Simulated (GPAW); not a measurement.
# Core-hole calculation of the Se K edge in MgSe (F-43m), part 2 of 3

Aim: the near-edge shape at the Se K edge of MgSe (F-43m), and what the core hole does to it.

GPAW 26.7.0; X-ray absorption from dipole matrix elements to empty bands, plane-wave PAW LDA.

So far. Step 2 (The field without a hole): The mesh shows a gap of 2.41 eV, so the hole is first treated in a charged cell, without the excited electron. Step 3 (Spectrum without a core hole, Se atom 1): Main maxima below 30 eV (height): 5.8 eV (1.57), 14.2 eV (1.21), 18.4 eV (1.19) and 23.6 eV (1.17). A K edge sees empty p states on the absorber.

### 5. Spectrum with FCH, Se atom 1

The holes are 5.9 Å apart. In GPAW the data set carries the hole's charge, so charge=0 means a charged cell and charge=-1 a neutral one. The excited electron is left out and a uniform background balances the charge. After the field has converged, empty bands are computed with the density fixed and the dipole matrix elements are summed.

xas.py reads:

```python
import numpy as np
from ase import Atoms
from ase.parallel import parprint, paropen
from gpaw import GPAW, PW, FermiDirac, Mixer, MixerDif, setup_paths
from gpaw.test import gen
setup_paths.insert(0, '.')
gen('Se', name='fch1s', xcname='LDA', corehole=(1, 0, 1), write_xml=True)
from gpaw.mpi import world
world.barrier()

atoms = Atoms('Se4Mg4',
    cell=[[0, 0, 5.93785539],
     [5.93785539, 0, 0],
     [0, 5.93785539, 0]],
    scaled_positions=[[0.75, 0.75, 0.75],
     [0.75, 0.25, 0.25],
     [0.25, 0.25, 0.75],
     [0.25, 0.75, 0.25],
     [0, 0, 0],
     [0, 0.5, 0.5],
     [0.5, 0.5, 0],
     [0.5, 0, 0.5]],
    pbc=True)
atoms.calc = calc = GPAW(legacy_gpaw=True, mode=PW(430, force_complex_dtype=True), xc='LDA', setups={0: 'fch1s'},
    kpts={'size': (3, 3, 3), 'gamma': True}, occupations=FermiDirac(0.02),
    charge=0, mixer=Mixer(0.1, 5, 50), maxiter=150,
    convergence={'density': 0.0001, 'eigenstates': 1e-6}, txt='scf.txt')
energy = atoms.get_potential_energy() + calc.get_reference_energy()
ef = calc.get_fermi_level()
out = dict(energy=energy, fermi=ef, forces=atoms.get_forces().tolist())
parprint(f'all-electron energy {energy:.4f} eV, Fermi level {ef:.4f} eV')
ev = np.array([[calc.get_eigenvalues(k, s) for k in range(len(calc.get_ibz_k_points()))] for s in range(calc.get_number_of_spins())])
out['homo'], out['lumo'], out['counts'] = ev[ev < ef].max(), ev[ev > ef].min(), sorted(set((ev < ef).sum((0, 2)).tolist()))
out['filled'] = (ev[:, 0] < ef).sum(1).tolist()

from ase.units import Ha
from gpaw.xas import dipole_matrix_elements
nb = int(calc.get_number_of_electrons() / 2) + 127
top, nb = nb, nb + 8 + nb // 12
nscf = calc.fixed_density(kpts={'size': (3, 3, 3), 'gamma': True}, nbands=nb,
    convergence={'bands': top, 'eigenstates': 5e-3}, maxiter=60, txt='nscf.txt')
cell = atoms.cell.array
ops = [cell.T @ U.T @ np.linalg.inv(cell.T) for U in nscf.wfs.kd.symmetry.op_scc]
filled = [32]  # bands filled in the ground state, by spin
E = np.arange(-6, 34, 0.1)
fwhm = np.interp(E, [4, 25], [2.33, 3.5])
Y, X, zero, highest = 0, 0, 1e9, 1e9
for spin in range(nscf.get_number_of_spins()):
    wfs = nscf.wfs
    mine = wfs.bd.get_slice()  # this rank's bands
    A = dipole_matrix_elements(wfs.setups[0])
    eps = np.zeros((wfs.kd.nibzkpts, nb))
    d = np.zeros((3, A.shape[1], wfs.kd.nibzkpts, nb), complex)
    for kpt in wfs.kpt_u:
        if kpt.s == spin and 0 in kpt.P_ani:
            eps[kpt.k, mine] = kpt.eps_n * Ha
            d[:, :, kpt.k, mine] = (kpt.weight * wfs.nspins / 2) ** 0.5 * np.inner(A, kpt.P_ani[0])
    world.sum(eps)
    world.sum(d)
    T = np.einsum('amkn,bmkn->abkn', d, d.conj()).real
    T = sum(np.einsum('ai,ijkn,bj->abkn', R, T, R) for R in ops) / len(ops)
    empty = np.ones_like(eps, bool) & (np.arange(nb) >= filled[spin])
    zero, highest = min(zero, eps[empty].min()), min(highest, eps[:, top - 1].min())
    lines = [(eps, T, empty)] if spin == 0 else lines + [(eps, T, empty)]
for eps, T, empty in lines:
    f = np.einsum('aakn->akn', T).reshape(3, -1)
    x = eps.ravel() - zero
    w = np.interp(x, E, fwhm) / 2.35482
    g = np.exp(-0.5 * ((E[:, None] - x) / w) ** 2) / (w * (2 * np.pi) ** 0.5)
    Y = Y + (f * empty.ravel()) @ g.T
    X = X + (f * ~empty.ravel()) @ g.T
out.update(E=E.round(2).tolist(), xas=Y.tolist(), xes=X.tolist(), zero=zero, valid=highest - zero, nk=len(eps), nb=nb)
for i in range(0, len(E), 10):
    parprint(f'{E[i]:7.2f}', *(f'{v:10.3e}' for v in Y[:, i]))
import json
with paropen('out.json', 'w') as f:
    json.dump(out, f)
```

The run is started by

```bash
$ OMP_NUM_THREADS=1 mpirun -n 4 gpaw python xas.py
```

Numbers of over 12 decimals in the logs are rounded to 6 here.

The log of the run:

```text
Input parameters:
  convergence: {density: 0.0001,
                eigenstates: 1e-06}
  kpts: {gamma: True,
         size: (3, 3, 3)}
  maxiter: 150
  mixer: {backend: pulay,
          beta: 0.1,
          method: separate,
          nmaxold: 5,
          weight: 50}
  mode: {ecut: 430.0,
         force_complex_dtype: True,
         name: pw}
  occupations: {fixmagmom: False,
                name: fermi-dirac,
                width: 0.02}
  setups: {0: fch1s}

Initialize ...

[... PAW data sets ...]

Reference energy: -273096.432078  # eV

Spin-paired calculation

[... convergence settings ...]
Symmetries present (total): 6
  [... symmetry matrices ...]

27 k-points: 3 x 3 x 3 Monkhorst-Pack grid
6 k-points in the irreducible part of the Brillouin zone
       k-points in crystal coordinates                weights
   0:     0.00000000    0.00000000    0.00000000          1/27
   1:     0.33333333    0.00000000   -0.33333333          6/27
   2:     0.33333333    0.00000000    0.00000000          6/27
   3:     0.33333333    0.33333333   -0.33333333          6/27
   4:     0.33333333    0.33333333    0.00000000          6/27
   5:     0.33333333    0.33333333    0.33333333          2/27

Wave functions: Plane wave expansion
  Cutoff energy: 430.000 eV
  Number of coefficients (min, max): 4169, 4254
  Pulay-stress correction: 0.000000 eV/Ang^3 (de/decut=0.000000)
  Using FFTW library
  Wavefunction extrapolation:
    Improved wavefunction reuse through dual PAW basis

Occupation numbers: Fermi-Dirac:
  width: 0.0200  # eV

Eigensolver
   Davidson(niter=2)

Densities:
  Coarse grid: 30*30*30 grid
  Fine grid: 60*60*60 grid
  Total Charge: 1.000000

Density mixing:
  Method: separate
  Backend: pulay
  Linear mixing parameter: 0.1
  old densities: 5
  Width of damping distribution: 1.1
  Damping of long wavelength oscillations: 50

[... Hamiltonian set-up ...]
Number of atoms: 8
Number of atomic orbitals: 48
Number of bands in calculation: 43
Number of valence electrons: 64
Bands to converge: occupied

... initialized

Initializing position-dependent things.

Density initialized from atomic densities
Creating initial wave functions:
  43 bands from LCAO basis set

                     Se
            Se
         Mg
             Se
               Mg
                   Se
                Mg
       Mg

Atomic positions and initial magnetic moments

Positions:
   0 Se     4.453392    4.453392    4.453392    ( 0.0000,  0.0000,  0.0000)
   1 Se     1.484464    1.484464    4.453392    ( 0.0000,  0.0000,  0.0000)
   2 Se     1.484464    4.453392    1.484464    ( 0.0000,  0.0000,  0.0000)
   3 Se     4.453392    1.484464    1.484464    ( 0.0000,  0.0000,  0.0000)
   4 Mg     0.000000    0.000000    0.000000    ( 0.0000,  0.0000,  0.0000)
   5 Mg     2.968928    2.968928    0.000000    ( 0.0000,  0.0000,  0.0000)
   6 Mg     2.968928    0.000000    2.968928    ( 0.0000,  0.0000,  0.0000)
   7 Mg     0.000000    2.968928    2.968928    ( 0.0000,  0.0000,  0.0000)

Unit cell:
           periodic     x           y           z      points  spacing
  1. axis:    yes    0.000000    0.000000    5.937855    30     0.1979
  2. axis:    yes    5.937855    0.000000    0.000000    30     0.1979
  3. axis:    yes    0.000000    5.937855    0.000000    30     0.1979

  Lengths:   5.937855   5.937855   5.937855
  Angles:   90.000000  90.000000  90.000000

Effective grid spacing dv^(1/3) = 0.1979

iter:   1   -49.594897
iter:   2   -49.092206   -1.05  -1.16
iter:   3   -48.066082   -1.14  -1.22
iter:   4   -48.046305   -2.06  -1.54
iter:   5   -48.029123   -2.43  -1.67
iter:   6   -48.029429c  -2.88  -2.51
iter:   7   -48.024826c  -3.85  -2.51
iter:   8   -48.024546c  -4.42  -3.00
iter:   9   -48.024517c  -4.82  -3.32
iter:  10   -48.024465c  -5.16  -3.37
iter:  11   -48.024462c  -5.98  -3.87
iter:  12   -48.024455c  -6.11c -3.92
iter:  13   -48.024453c  -6.63c -4.07c

Converged after 13 iterations.

Dipole moment: (0.515955, 0.515955, 0.515955) |e|*Ang

Energy contributions relative to reference atoms: (reference = -273096.432078)

Kinetic:        +27.362275
Potential:      -39.181544
External:        +0.000000
XC:             -35.705636
Entropy (-ST):   -0.000000
Local:           -0.499547
SIC:             +0.000000
--------------------------
Free energy:    -48.024453
Extrapolated:   -48.024453

Showing only first 2 kpts
 Kpt  Band  Eigenvalues  Occupancy
  0    30      1.87103    2.00000
  0    31      1.87103    2.00000
  0    32      3.96972    0.00000
  0    33      5.08129    0.00000

  1    30      1.35474    2.00000
  1    31      1.81935    2.00000
  1    32      6.00099    0.00000
[...]
Fermi level: 2.65079

Gap: 2.099 eV
Transition (v -> c):
  (s=0, k=0, n=31, [0.00, 0.00, 0.00]) -> (s=0, k=0, n=32, [0.00, 0.00, 0.00])
No difference between direct/indirect transitions

Forces in eV/Ang:
  0 Se    0.00008    0.00008    0.00008
  1 Se   -0.00003   -0.00003    0.00012
  2 Se   -0.00003    0.00012   -0.00003
  3 Se    0.00012   -0.00003   -0.00003
  4 Mg    0.59067    0.59067    0.59067
  5 Mg   -0.59066   -0.59066    0.59066
  6 Mg   -0.59066    0.59066   -0.59066
  7 Mg    0.59066   -0.59066   -0.59066
Scalar-relativistic atomic LDA calculation for Se (Selenium, Z=34)
Core hole in 1s state (1s occupation: 1.0)
600 radial gridpoints.
|------------------------------------------------|
|------------------------------------------------|
[... the atom generator's iteration count ...]

Energy contributions:
-------------------------
Kinetic:    +1992.176532
XC:           -74.936171
Potential:  -3877.301897
-------------------------
Total:      -1960.061536

state      eigenvalue         ekin         rmax
-----------------------------------------------
1s^1.0 :  -473.814066   594.491378        0.029
2s^2.0 :   -62.777713   119.273514        0.162
2p^6.0 :   -56.419235   117.661311        0.128
3s^2.0 :    -8.945456    28.579454        0.490
3p^6.0 :    -6.765340    26.386029        0.482
3d^10.0:    -2.900021    21.587394        0.429
4s^2.0 :    -1.105925     4.504829        1.414
4p^4.0 :    -0.649487     3.202895        1.619
-----------------------------------------------
(units: Bohr and Hartree)

Generating PAW setup
Kinetic energy of the core from tauc = 1992.701230
Cutoffs:
rc(s)=1.600
rc(p)=1.900
rc(d)=1.600
rc(vbar)=1.440
rc(comp)=1.600
rc(nct)=1.900

Kinetic energy of the core states: 1970.355293
Charge: 1.0
Core electrons: 27.0
Valence electrons: 6.0
Pseudo-core charge: 0.688517
Shape function alpha=3.906
Pseudo-electron charge 7.123653
state    eigenvalue         norm
--------------------------------
4s(2) :    -1.105925     1.147115
*s    :    -0.105925
4p(4) :    -0.649487     1.035227
*p    :     0.350513
*d    :     0.000000
--------------------------------

Diagonalizing with gridspacing h=0.050

state   all-electron     PAW
-------------------------------
4s:      -1.105925    -1.106630
4p:      -0.649487    -0.650084
*d:                   -0.134651
*f:                   -0.017877
-------------------------------
all-electron energy -273144.4565 eV, Fermi level 2.6508 eV
[...]
31.00  6.314e-08  6.314e-08  6.314e-08
  32.00  6.503e-08  6.503e-08  6.503e-08
  33.00  6.812e-08  6.812e-08  6.812e-08
```

The job ended after 20 s (4 MPI ranks of Intel Xeon 6975P-C (Granite Rapids), shared host; peak memory 0.26 GiB).

The Se K spectrum, Se atom 1, full core hole (charged cell) (energy from the lowest empty level; intensity scaled to a mean of 1 over the first 20 eV):

| E (eV) | intensity |
| --- | --- |
| -2.0 | 0.00 |
| -1.0 | 0.01 |
| 0.0 | 0.06 |
| 1.0 | 0.27 |
| 2.0 | 0.66 |
| 3.0 | 1.08 |
| 4.0 | 1.39 |
| 5.0 | 1.60 |
| 6.0 | 1.60 |
| 7.0 | 1.18 |
| 8.0 | 0.84 |
| 9.0 | 0.73 |
| 10.0 | 0.73 |
| 11.0 | 0.79 |
| 12.0 | 0.92 |
| 13.0 | 1.09 |
| 14.0 | 1.16 |
| 15.0 | 1.08 |
| 16.0 | 1.00 |
| 17.0 | 1.09 |
| 18.0 | 1.15 |
| 19.0 | 1.03 |
| 20.0 | 0.89 |
| 21.0 | 0.92 |
| 22.0 | 1.05 |
| 23.0 | 1.08 |
| 24.0 | 0.94 |
| 25.0 | 0.78 |
| 26.0 | 0.67 |
| 27.0 | 0.63 |
| 28.0 | 0.64 |
| 29.0 | 0.66 |
| 30.0 | 0.67 |
| 31.0 | 0.68 |
| 32.0 | 0.70 |

Main maxima below 30 eV (height): 5.6 eV (1.65), 14.0 eV (1.16), 17.8 eV (1.15) and 22.6 eV (1.09). 

### 6. Excitation energy, Se atom 1

With the excited electron kept in the cell the system stays neutral, and the energy difference is an excitation energy by itself. In a small cell that electron takes up a good share of the lowest empty band, or all of one, which shifts the value from the true onset.

Changed against the first core-hole run: core hole to XCH, with the smearing that suits a partly filled band.

scf.py reads:

```python
import numpy as np
from ase import Atoms
from ase.parallel import parprint, paropen
from gpaw import GPAW, PW, FermiDirac, Mixer, MixerDif, setup_paths
from gpaw.test import gen
setup_paths.insert(0, '.')
gen('Se', name='fch1s', xcname='LDA', corehole=(1, 0, 1), write_xml=True)
from gpaw.mpi import world
world.barrier()

atoms = Atoms('Se4Mg4',
    cell=[[0, 0, 5.93785539],
     [5.93785539, 0, 0],
     [0, 5.93785539, 0]],
    scaled_positions=[[0.75, 0.75, 0.75],
     [0.75, 0.25, 0.25],
     [0.25, 0.25, 0.75],
     [0.25, 0.75, 0.25],
     [0, 0, 0],
     [0, 0.5, 0.5],
     [0.5, 0.5, 0],
     [0.5, 0, 0.5]],
    pbc=True)
atoms.calc = calc = GPAW(legacy_gpaw=True, mode=PW(430, force_complex_dtype=True), xc='LDA', setups={0: 'fch1s'},
    kpts={'size': (3, 3, 3), 'gamma': True}, occupations=FermiDirac(0.04),
    charge=-1, mixer=Mixer(0.1, 5, 50), maxiter=150,
    convergence={'density': 0.0001, 'eigenstates': 1e-6}, txt='scf.txt')
energy = atoms.get_potential_energy() + calc.get_reference_energy()
ef = calc.get_fermi_level()
out = dict(energy=energy, fermi=ef, forces=atoms.get_forces().tolist())
parprint(f'all-electron energy {energy:.4f} eV, Fermi level {ef:.4f} eV')
ev = np.array([[calc.get_eigenvalues(k, s) for k in range(len(calc.get_ibz_k_points()))] for s in range(calc.get_number_of_spins())])
out['homo'], out['lumo'], out['counts'] = ev[ev < ef].max(), ev[ev > ef].min(), sorted(set((ev < ef).sum((0, 2)).tolist()))
out['filled'] = (ev[:, 0] < ef).sum(1).tolist()
import json
with paropen('out.json', 'w') as f:
    json.dump(out, f)
```

The run is started by

```bash
$ OMP_NUM_THREADS=1 mpirun -n 4 gpaw python scf.py
```

The log of the run:

```text
Input parameters:
  charge: -1
  convergence: {density: 0.0001,
                eigenstates: 1e-06}
  kpts: {gamma: True,
         size: (3, 3, 3)}
  maxiter: 150
  mixer: {backend: pulay,
          beta: 0.1,
          method: separate,
          nmaxold: 5,
          weight: 50}
  mode: {ecut: 430.0,
         force_complex_dtype: True,
         name: pw}
  occupations: {fixmagmom: False,
[...]
4s(2) :    -1.105925     1.147115
*s    :    -0.105925
4p(4) :    -0.649487     1.035227
*p    :     0.350513
*d    :     0.000000
--------------------------------

Diagonalizing with gridspacing h=0.050

state   all-electron     PAW
-------------------------------
4s:      -1.105925    -1.106630
4p:      -0.649487    -0.650084
*d:                   -0.134651
*f:                   -0.017877
-------------------------------
all-electron energy -273139.2217 eV, Fermi level 5.5429 eV
[key lines of the parts left out:]
Converged after 14 iterations.
Dipole moment: (0.359474, 0.359474, 0.359474) |e|*Ang
Free energy:    -42.801130
Fermi level: 5.54289
```

Elapsed: 9.1 s, on 4 MPI ranks; peak memory 0.21 GiB.

### 7. Reference energy of the cell

The cell and mesh change for the next run, so it gets a reference energy of its own.

scf.py reads:

```python
import numpy as np
from ase import Atoms
from ase.parallel import parprint, paropen
from gpaw import GPAW, PW, FermiDirac, Mixer, MixerDif, setup_paths
from gpaw.test import gen
setup_paths.insert(0, '.')
gen('Se', name='nch1s', xcname='LDA', corehole=(1, 0, 0), write_xml=True)
from gpaw.mpi import world
world.barrier()

atoms = Atoms('SeMg',
    cell=[[0, 2.96892769, 2.96892769],
     [2.96892769, 0, 2.96892769],
     [2.96892769, 2.96892769, 0]],
    scaled_positions=[[0.75, 0.75, 0.75],
     [0, 0, 0]],
    pbc=True)
atoms.calc = calc = GPAW(legacy_gpaw=True, mode=PW(430, force_complex_dtype=True), xc='LDA', setups={0: 'nch1s'},
    kpts={'size': (5, 5, 5), 'gamma': True}, occupations=FermiDirac(0.02),
    charge=0, mixer=Mixer(0.1, 5, 50), maxiter=150,
    convergence={'density': 0.0001, 'eigenstates': 1e-6}, txt='scf.txt')
energy = atoms.get_potential_energy() + calc.get_reference_energy()
ef = calc.get_fermi_level()
out = dict(energy=energy, fermi=ef, forces=atoms.get_forces().tolist())
parprint(f'all-electron energy {energy:.4f} eV, Fermi level {ef:.4f} eV')
ev = np.array([[calc.get_eigenvalues(k, s) for k in range(len(calc.get_ibz_k_points()))] for s in range(calc.get_number_of_spins())])
out['homo'], out['lumo'], out['counts'] = ev[ev < ef].max(), ev[ev > ef].min(), sorted(set((ev < ef).sum((0, 2)).tolist()))
out['filled'] = (ev[:, 0] < ef).sum(1).tolist()
import json
with paropen('out.json', 'w') as f:
    json.dump(out, f)
```

The log of the run:

```text
Input parameters:
  convergence: {density: 0.0001,
                eigenstates: 1e-06}
  kpts: {gamma: True,
         size: (5, 5, 5)}
  maxiter: 150
  mixer: {backend: pulay,
          beta: 0.1,
          method: separate,
          nmaxold: 5,
          weight: 50}
  mode: {ecut: 430.0,
         force_complex_dtype: True,
         name: pw}
  occupations: {fixmagmom: False,
                name: fermi-dirac,
[...]
--------------------------------
4s(2) :    -0.642093     1.095786
*s    :     0.357907
4p(4) :    -0.244602     1.027373
*p    :     0.755398
*d    :     0.000000
--------------------------------

Diagonalizing with gridspacing h=0.050

state   all-electron     PAW
-------------------------------
4s:      -0.642093    -0.642657
4p:      -0.244602    -0.244988
*d:                    0.040490
*f:                    0.073581
-------------------------------
all-electron energy -71452.8855 eV, Fermi level 2.4795 eV
[key lines of the parts left out:]
Converged after 12 iterations.
Dipole moment: (3.161549, 3.161549, 3.161549) |e|*Ang
Free energy:     -8.481822
Fermi level: 2.47954
```

The job ended after 3.6 s (4 MPI ranks; peak memory 0.16 GiB).

### 8. Spectrum with FCH, Se atom 1

A smaller cell brings the holes closer; here they are 4.2 Å apart.

Changed against the first core-hole run: supercell atoms from 8 to 2; the field's mesh follows (3×3×3 to 5×5×5).

Changes to xas.py since step 5:

```diff
@@ -10,17 +10,11 @@
 
-atoms = Atoms('Se4Mg4',
-    cell=[[0, 0, 5.93785539],
-     [5.93785539, 0, 0],
-     [0, 5.93785539, 0]],
+atoms = Atoms('SeMg',
+    cell=[[0, 2.96892769, 2.96892769],
+     [2.96892769, 0, 2.96892769],
+     [2.96892769, 2.96892769, 0]],
     scaled_positions=[[0.75, 0.75, 0.75],
-     [0.75, 0.25, 0.25],
-     [0.25, 0.25, 0.75],
-     [0.25, 0.75, 0.25],
-     [0, 0, 0],
-     [0, 0.5, 0.5],
-     [0.5, 0.5, 0],
-     [0.5, 0, 0.5]],
+     [0, 0, 0]],
     pbc=True)
 atoms.calc = calc = GPAW(legacy_gpaw=True, mode=PW(430, force_complex_dtype=True), xc='LDA', setups={0: 'fch1s'},
-    kpts={'size': (3, 3, 3), 'gamma': True}, occupations=FermiDirac(0.02),
+    kpts={'size': (5, 5, 5), 'gamma': True}, occupations=FermiDirac(0.02),
     charge=0, mixer=Mixer(0.1, 5, 50), maxiter=150,
@@ -37,9 +31,10 @@
 from gpaw.xas import dipole_matrix_elements
-nb = int(calc.get_number_of_electrons() / 2) + 127
-top, nb = nb, nb + 8 + nb // 12
-nscf = calc.fixed_density(kpts={'size': (3, 3, 3), 'gamma': True}, nbands=nb,
-    convergence={'bands': top, 'eigenstates': 5e-3}, maxiter=60, txt='nscf.txt')
+nb = int(calc.get_number_of_electrons() / 2) + 34
+top = nb
+nscf = calc.fixed_density(kpts={'size': (6, 6, 6), 'gamma': True},
+    convergence={'eigenstates': 1.0}, txt='nscf.txt')
+nscf.diagonalize_full_hamiltonian(nbands=nb)
 cell = atoms.cell.array
 ops = [cell.T @ U.T @ np.linalg.inv(cell.T) for U in nscf.wfs.kd.symmetry.op_scc]
-filled = [32]  # bands filled in the ground state, by spin
+filled = [8]  # bands filled in the ground state, by spin
 E = np.arange(-6, 34, 0.1)
```

The run is started by

```bash
$ OMP_NUM_THREADS=1 mpirun -n 4 gpaw python xas.py
```

The log of the run:

```text
Input parameters:
  convergence: {density: 0.0001,
                eigenstates: 1e-06}
  kpts: {gamma: True,
         size: (5, 5, 5)}
  maxiter: 150
  mixer: {backend: pulay,
          beta: 0.1,
          method: separate,
          nmaxold: 5,
          weight: 50}
  mode: {ecut: 430.0,
         force_complex_dtype: True,
         name: pw}
  occupations: {fixmagmom: False,
                name: fermi-dirac,
[...]
*p    :     0.350513
*d    :     0.000000
--------------------------------

Diagonalizing with gridspacing h=0.050

state   all-electron     PAW
-------------------------------
4s:      -1.105925    -1.106630
4p:      -0.649487    -0.650084
*d:                   -0.134651
*f:                   -0.017877
-------------------------------
all-electron energy -58786.2241 eV, Fermi level 1.6844 eV
[...]
32.00  6.046e-08  6.046e-08  6.046e-08
  33.00  6.242e-08  6.242e-08  6.242e-08
[key lines of the parts left out:]
Converged after 13 iterations.
Dipole moment: (3.386922, 3.386922, 3.386922) |e|*Ang
Free energy:    -23.002978
Fermi level: 1.68441
```

Wall time 10 s (4 MPI ranks); peak memory 0.3 GiB; 40 s of CPU time.

These settings depart from the first run's and aren't meant as converged.

Against the first run the r.m.s. difference is 6 %. The highest intensity below 24 eV goes from 5.6 eV (1.65) to 5.2 eV (1.49).

| E (eV) | first run | this run |
| --- | --- | --- |
| -2.0 | 0.00 | 0.00 |
| -0.5 | 0.02 | 0.03 |
| 1.0 | 0.27 | 0.25 |
| 2.5 | 0.88 | 0.86 |
| 4.0 | 1.39 | 1.35 |
| 5.5 | 1.65 | 1.48 |
| 7.0 | 1.18 | 1.16 |
| 8.5 | 0.77 | 0.83 |
| 10.0 | 0.73 | 0.71 |
| 11.5 | 0.85 | 0.84 |
| 13.0 | 1.09 | 1.13 |
| 14.5 | 1.13 | 1.25 |
| 16.0 | 1.00 | 1.00 |
| 17.5 | 1.13 | 1.16 |
| 19.0 | 1.03 | 1.10 |
| 20.5 | 0.88 | 0.87 |
| 22.0 | 1.05 | 0.97 |
| 23.5 | 1.02 | 1.07 |
| 25.0 | 0.78 | 0.86 |
| 26.5 | 0.65 | 0.68 |
| 28.0 | 0.64 | 0.65 |
| 29.5 | 0.67 | 0.65 |
| 31.0 | 0.68 | 0.65 |

(Part 2 of 3 ends here.)

[Banner, clock and machine lines of the logs are left out without a mark of their own.]

[Logs are printed without paths, hosts, clocks, repeated set-up lines and the standing remarks that a program may print on its own settings, such as how far it seeks lower states.]

[Hosts, paths, dates, database ids (printed as entryN), source tags and the programs' standing remarks are cut or masked in the printed files.]

[Lists of maxima count a maximum above −3 eV only where it reaches 4 % of the highest in the window and stands out from its surroundings by 2 % of it (1.5 % where it reaches 55 %); shoulders and weaker maxima are passed over, and of the rest the first, up to two pre-edge ones and the few strongest are named.]
